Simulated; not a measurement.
# Charge state −1 of V_Si in Si (Fd-3m), part 2 of 2

How does the lattice of Si (Fd-3m) respond to V_Si at charge −1, and which states lie at the filling edge? The model is a cell of 54 host atoms with 1 Si taken out.

Plane-wave PAW DFT, PBEsol; relaxation and single points of a defect supercell at fixed charge in a uniform background.

So far: The starting structure; Geometry, PBEsol.

## 3. Levels and charges at this geometry

Level of this step: plane-wave PAW DFT, PBEsol; single point of a charged defect supercell on the structure relaxed with PBEsol.

The relaxed structure is kept and the sampling changed to a 2×2×2 shifted mesh. This run also reports how far each state near the gap is spread, and the spin density at the nuclei.

The sampling is now a 2×2×2 shifted mesh.

File qm1_M1.point/input.yaml:

```yaml
crystal:
  checkpoint: "../qm1_M1.relax.run"
  host: checkpoint
total_charge: -1
basis:
  ecutwfc: 420
  xc_grid: 2
hamiltonian:
  xc: pbesol
kpoints:
  mp_grid: { grid: [2, 2, 2], shift: [0.5, 0.5, 0.5] }
magnetization:
  spin_polarized: true
  initial_magnetization: 1
  spin_locking: { lock_magnetization: hard }
scf:
  occupations: { method: fermi_dirac, width: 0.01 }
  max_iter: 60
output:
  forces: true
  eigenvalues: true
  charged_corrections:
    epsilon: 13.29
    static_epsilon: 13.29
    defect_position: [0.5, 0.5, 0.5]
  eigenstates: { localisation: true }
  populations: true
  efg: {}
checkpoint:
  read: "../qm1_M1.relax.run"
  write: "../qm1_M1.point.run"
  compress: false
  write_wavefunctions: false
  write_every: 100000
```

On the command line:

```
> dft run input.yaml --threads 4 --pin off --max-ram 6594MiB --backend cpu --events-out ev --progress --plain --runs-dir out
```

Numbers of over 12 decimals in the logs are rounded to 6 here.

What it wrote:

```text
[...]
crystal.checkpoint: the structure is that of <dir>, a `relax` run, at its step 16: its result, under pbesol at a charge of -1 e; 53 atoms read, 0 with a starting moment; crystal.structure_sha256 for this input is
[...]
Crystal: 53 atoms, lattice volume = 1082.920 Å³
Basis set: ecut = 420 eV, 21187 PW (Γ), exchange–correlation on 160×160×160 points (8 copies of the dense FFT grid, shifted against one another)
Bands: 160, of which v1, the nominal top of the filled ones, is band 107 counted from 1 (106 counted from 0)
Symmetry: 1 space group operations
[...]
k-points: 4 of 8 (time reversal used)
[...]
Stability of the state it starts from, as read at its close in the collinear treatment: not read negative (Ritz values of 1 − χ₀K, real part plus size of imaginary part, from 0.64 to 0.79, by its mixing steps under no symmetry); [...]
Starting moments: Σ|m| = 1 μB on 53 of 53 sites; this step starts from the density that it was given
[...]
iter 1 solved again at ethr=6.50e-4 eV; its pass at ethr=3.10e-3 eV (dr2=1.38e0 eV) is discarded
[...]
SCF iter  11: F=-32928.028153 eV  HF=-32928.028153 eV  |F-HF|=7.49e-10  |Δ(HF+E_count)|=   7.57e-9  Δρ=1.55e-7 (↑1.23e-7 ↓1.55e-7)  dr2=2.15e-9  dr2_m=7.20e-11  M=1.000 μB ∫|m|=1.024 μB  ethr=9.95e-12  ⟨swp⟩=3.9  Hψ=2897  notcnv=0
SCF 1 converged in 11 iterations: F = -32928.028153 eV  dr2 = 2.15e-9
[...]
SCF converged after 11 iterations
[...]
Magnetization: 1.0000 μB (107.0000 up, 106.0000 down)
Absolute magnetization: 1.0247 μB (∫|ρ↑−ρ↓|, with the PAW one-centre terms)
[...]
Per-site moments (μB) at R_I (Å): [(0.000389726, 0.968839), (0.000571621, 0.966920), (0.00231837, 0.961212), [... 50 left out ...]
Free energy (F): -32928.028153 eV
[...]
Internal energy: -32928.028109 eV  (E = F + TS)
E sigma→0 (E₀):  -32928.028131 eV
Entropy (-TS):   -0.000044 eV (-0.001 meV/atom)
Fermi energy:    6.496951 (↑ 6.609728, ↓ 6.286659) eV
[...]
--- Forces (eV/Å), atoms counted from 1 ---
  atom   1  Si    -0.03324341     0.02669845    -0.01307495
  atom   2  Si     0.02275235    -0.04811883    -0.12069238
  [... 6 atoms left out ...]
  atom   9  Si    -0.53637783     0.41343605     0.26804961
  [... 6 atoms left out ...]
  atom  16  Si     0.07650202    -0.24168506    -0.24365938
  [... 4 atoms left out ...]
  atom  21  Si     0.79513207    -0.35353948     0.51468483
  [... 3 atoms left out ...]
  atom  25  Si     0.40493053     0.42298075    -0.39368810
  atom  26  Si     0.05007639    -0.13510040     0.21217364
  atom  27  Si    -0.52873052    -0.15093812    -0.37593972
  [... 1 atom left out ...]
  atom  29  Si     0.07202787    -0.02296725     0.26193324
  [... 1 atom left out ...]
  atom  31  Si    -0.33951873    -0.12705757     0.06071900
  [... 1 atom left out ...]
  atom  33  Si     0.16726796     0.25261598     0.26487141
  [... 9 atoms left out ...]
  atom  43  Si     0.09663867    -0.23683580     0.07076712
  [... 10 atoms left out ...]
  max |Σ_I F_I| component: 6.44e-6 eV/Å
--- PAW observables at the nuclei: V_zz in 10²¹ V/m², potentials from the cell's mean, atoms counted from 1 ---
  [... 16 lines on atoms farther from the defect left out ...]
  atom   9  Si V_zz =    +3.916287   η = 0.3074   by run symmetry: allowed
            electrostatic potential = -1358.203843 V   contact ρ = 12764.592979 e/Å³   contact ρ_s (e/Å³): all electrons +0.342259, valence +0.347655
  [... 12 lines on atoms farther from the defect left out ...]
  atom  16  Si V_zz =    -0.778843   η = 0.3476   by run symmetry: allowed
[...]
atom  21  Si V_zz =    +1.104965   η = 0.2386   by run symmetry: allowed
[...]
atom  25  Si V_zz =    +3.948171   η = 0.2415   by run symmetry: allowed
[...]
atom  26  Si V_zz =    +0.583832   η = 0.4092   by run symmetry: allowed
[...]
atom  27  Si V_zz =    +4.209838   η = 0.2606   by run symmetry: allowed
[...]
atom  29  Si V_zz =    +0.872041   η = 0.3357   by run symmetry: allowed
[...]
atom  31  Si V_zz =    -0.686731   η = 0.3842   by run symmetry: allowed
[...]
atom  33  Si V_zz =    -0.695804   η = 0.2480   by run symmetry: allowed
[...]
atom  43  Si V_zz =    +0.768521   η = 0.9391   by run symmetry: allowed
[...]
--- Charged-cell corrections in eV (Makov–Payne, q = -1.000 e, ε = 13.290) ---
[...]
E_corr1          = +0.152372  (monopole, q²α_M/2εL)
[...]
--- Band table (eV; the first three rows and the last of 8) ---
[...]
[... further k-points left out ...]
--- Löwdin populations: 53 sites ---
  site symbol       q [e]    m [muB]
     0     Si      3.9748     0.0015
     1     Si      3.9748     0.0021
  [... 6 atoms left out ...]
     8     Si      4.0558     0.1056
  [... 6 atoms left out ...]
    15     Si      3.9905     0.0108
  [... 4 atoms left out ...]
    20     Si      4.0246     0.0764
  [... 3 atoms left out ...]
    24     Si      4.0554     0.1071
    25     Si      3.9697     0.0179
    26     Si      4.0458     0.2802
  [... 1 atom left out ...]
    28     Si      3.9656     0.0070
  [... 1 atom left out ...]
    30     Si      3.9898     0.0102
  [... 1 atom left out ...]
    32     Si      3.9883     0.0134
  [... 9 atoms left out ...]
    42     Si      3.9674     0.0026
  [... 10 atoms left out ...]
  spilling = 0.010132 (of n_electrons = 213.000000)
```

The job ended after 1.9 min (4 threads of Arm Neoverse V2, shared host; peak memory 3.6 GiB).

Under PBEsol at a 2×2×2 shifted mesh the largest force component on this structure is 0.80 eV/Å, so it isn't at rest in these settings.

States next to the filling edge at the first k-point, on the run's own zero (eigenstates.tsv). The participation number counts the atoms that a state is spread over, of 53; bands count from 0.

| spin | band | energy (eV) | occupation | participation | largest share on | share |
| --- | --- | --- | --- | --- | --- | --- |
| down | 100 | 5.053 | 1.00 | 46.5 | Si53 | 0.03 |
| down | 101 | 5.200 | 1.00 | 31.4 | Si22 | 0.08 |
| down | 102 | 5.251 | 1.00 | 27.0 | Si24 | 0.08 |
| down | 103 | 5.567 | 1.00 | 48.3 | Si21 | 0.03 |
| down | 104 | 5.575 | 1.00 | 47.6 | Si30 | 0.03 |
| down | 105 | 6.065 | 1.00 | 20.4 | Si21 | 0.17 |
| down | 106 | 6.649 | 0.00 | 15.4 | Si27 | 0.21 |
| down | 107 | 6.717 | 0.00 | 50.8 | Si40 | 0.03 |
| down | 108 | 6.785 | 0.00 | 49.0 | Si21 | 0.03 |
| down | 109 | 6.861 | 0.00 | 41.3 | Si27 | 0.07 |
| down | 110 | 6.971 | 0.00 | 43.1 | Si19 | 0.03 |
| up | 101 | 5.164 | 1.00 | 33.3 | Si22 | 0.08 |
| up | 102 | 5.234 | 1.00 | 27.1 | Si24 | 0.08 |
| up | 103 | 5.552 | 1.00 | 48.1 | Si21 | 0.03 |
| up | 104 | 5.558 | 1.00 | 47.5 | Si30 | 0.03 |
| up | 105 | 5.982 | 1.00 | 19.2 | Si21 | 0.18 |
| up | 106 | 6.481 | 1.00 | 10.7 | Si27 | 0.26 |
| up | 107 | 6.699 | 0.00 | 50.7 | Si40 | 0.03 |
| up | 108 | 6.768 | 0.00 | 49.3 | Si40 | 0.03 |
| up | 109 | 6.821 | 0.00 | 47.6 | Si27 | 0.03 |
| up | 110 | 6.955 | 0.00 | 45.2 | Si19 | 0.03 |
| up | 111 | 7.006 | 0.00 | 43.6 | Si9 | 0.06 |

Valence electrons by atom (Löwdin), nearest atoms first, with the excess over far atoms of the same element, which can also hold differences between inequivalent host sites (the log counts sites from 0):

| atom | distance from the centre (Å) | electrons | excess |
| --- | --- | --- | --- |
| Si25 | 2.46 | 4.055 | 0.085 |
| Si27 | 2.47 | 4.046 | 0.075 |
| Si9 | 2.48 | 4.056 | 0.085 |
| Si21 | 3.64 | 4.025 | 0.054 |
| Si43 | 3.83 | 3.967 | -0.003 |
| Si26 | 3.83 | 3.970 | -0.001 |
| Si31 | 3.83 | 3.990 | 0.019 |
| Si33 | 3.83 | 3.988 | 0.017 |

The largest moments in the atoms' spheres: Si27 0.09, Si25 0.03, Si9 0.03, Si21 0.03, Si28 0.01, Si44 0.01 μB.

Isotropic hyperfine couplings from the contact spin densities (Fermi contact term with core polarisation, no dipolar part), the largest:

```
atom  isotope  distance from the centre (Å)  contact spin density (e/Å³)  A (MHz)
Si27     29Si                          2.47                        0.925   -121.9
Si21     29Si                          3.64                        0.654    -86.1
Si25     29Si                          2.46                        0.347    -45.7
 Si9     29Si                          2.48                        0.342    -45.1
Si22     29Si                          3.88                        0.264    -34.7
Si46     29Si                          5.92                        0.204    -26.9
Si28     29Si                          5.92                        0.199    -26.3
Si44     29Si                          5.93                        0.190    -25.0
Si10     29Si                          3.85                        0.167    -22.0
Si26     29Si                          3.83                        0.167    -22.0
```

From the caveats of place-levels on the PBEsol run of this state at a 2×2×2 shifted mesh, each cut to its opening words:

- charge −1 (1 μB): how wide its charge is, is not read beside other atoms or cores, and a band state would take no correction
- charge −1 (1 μB): a band-filling correction moves a carrier to the host's band edge, which changes its energy by -0.189 eV
- charge −1 (1 μB): its alignment with the host at atomic sites is doubtful: the mean over the far sites moves by +0.0587 eV from their farther parts to their nearer, more than [...]
- charge −1 (1 μB): its displacements don't fall off away from the defect: farther atoms stand 0.016 Å off the host's places
- charge −1 (1 μB): its moments are held at its close (magnetization.spin_locking), by a field of 0.044 eV a Bohr magneton, and its energy and levels are of the state that this [...]

## 4. What came out

| Quantity | Value |
| --- | --- |
| charge | −1 |
| total moment | 1.00 μB, locked in the input |
| energy gained in the first finished relaxation of this state as set up | 1.58 eV, from the randomly displaced start |
| largest displacement from the ideal sites | 1.29 Å |
| atoms nearest to the centre | Si 2.46, Si 2.47, Si 2.48, Si 3.64, Si 3.83, Si 3.83, Si 3.83, Si 3.83, Si 3.84, Si 3.84, Si 3.84, Si 3.85, Si 3.85, Si 3.87 Å |
| states at the filling edge | highest filled above lowest empty |

What this shows: At charge −1 the cell relaxes by 1.58 eV from its start (a figure that depends in part on that start) in its first finished relaxation; after the last one (PBEsol) atoms stand up to 1.29 Å from the ideal sites. place-levels (PBEsol) holds charge −1 at 1 μB, and puts (0/−1) at 0.52 eV (with band filling) and (−1/−2) at 0.99 eV (with band filling) above the valence top, with a gap of 0.46 eV. The energy fell by 1.578 eV from the randomly displaced start; against the sites as typed, Si21 ends farthest off, by 1.29 Å, once the mean shift is taken out. Under PBEsol at a 2×2×2 shifted mesh, the highest filled level lies above the lowest empty one, over k-points or spin channels, under a smearing of 0.01 eV. Under PBEsol at a 2×2×2 shifted mesh, the place-levels run that reads this state adds a band-filling term of -0.19 eV, which it does where it finds carriers beyond a band edge of the host. Under PBEsol the spin or a carrier reads as spread out; as far as it is, those hyperfine couplings shrink as the cell grows and aren't those of a centre alone. Keep in mind: PBEsol makes the gap too small and tends to spread out bound carriers; force components of up to 0.80 eV/Å remain in a run at the final settings.

[Logs are printed without paths, hosts, clocks, repeated set-up lines and the standing remarks that a program may print on its own settings, such as how far it seeks lower states.]

[Hosts, paths, dates, database ids (printed as entryN), source tags and the programs' standing remarks are cut or masked in the printed files.]

[A defect's name tells the site on which it was built; relaxed atoms can leave that site.]

[For some hosts the program warned that the k-mesh of the response run may be too coarse for force constants and the static dielectric constant; such warnings are not shown here.]
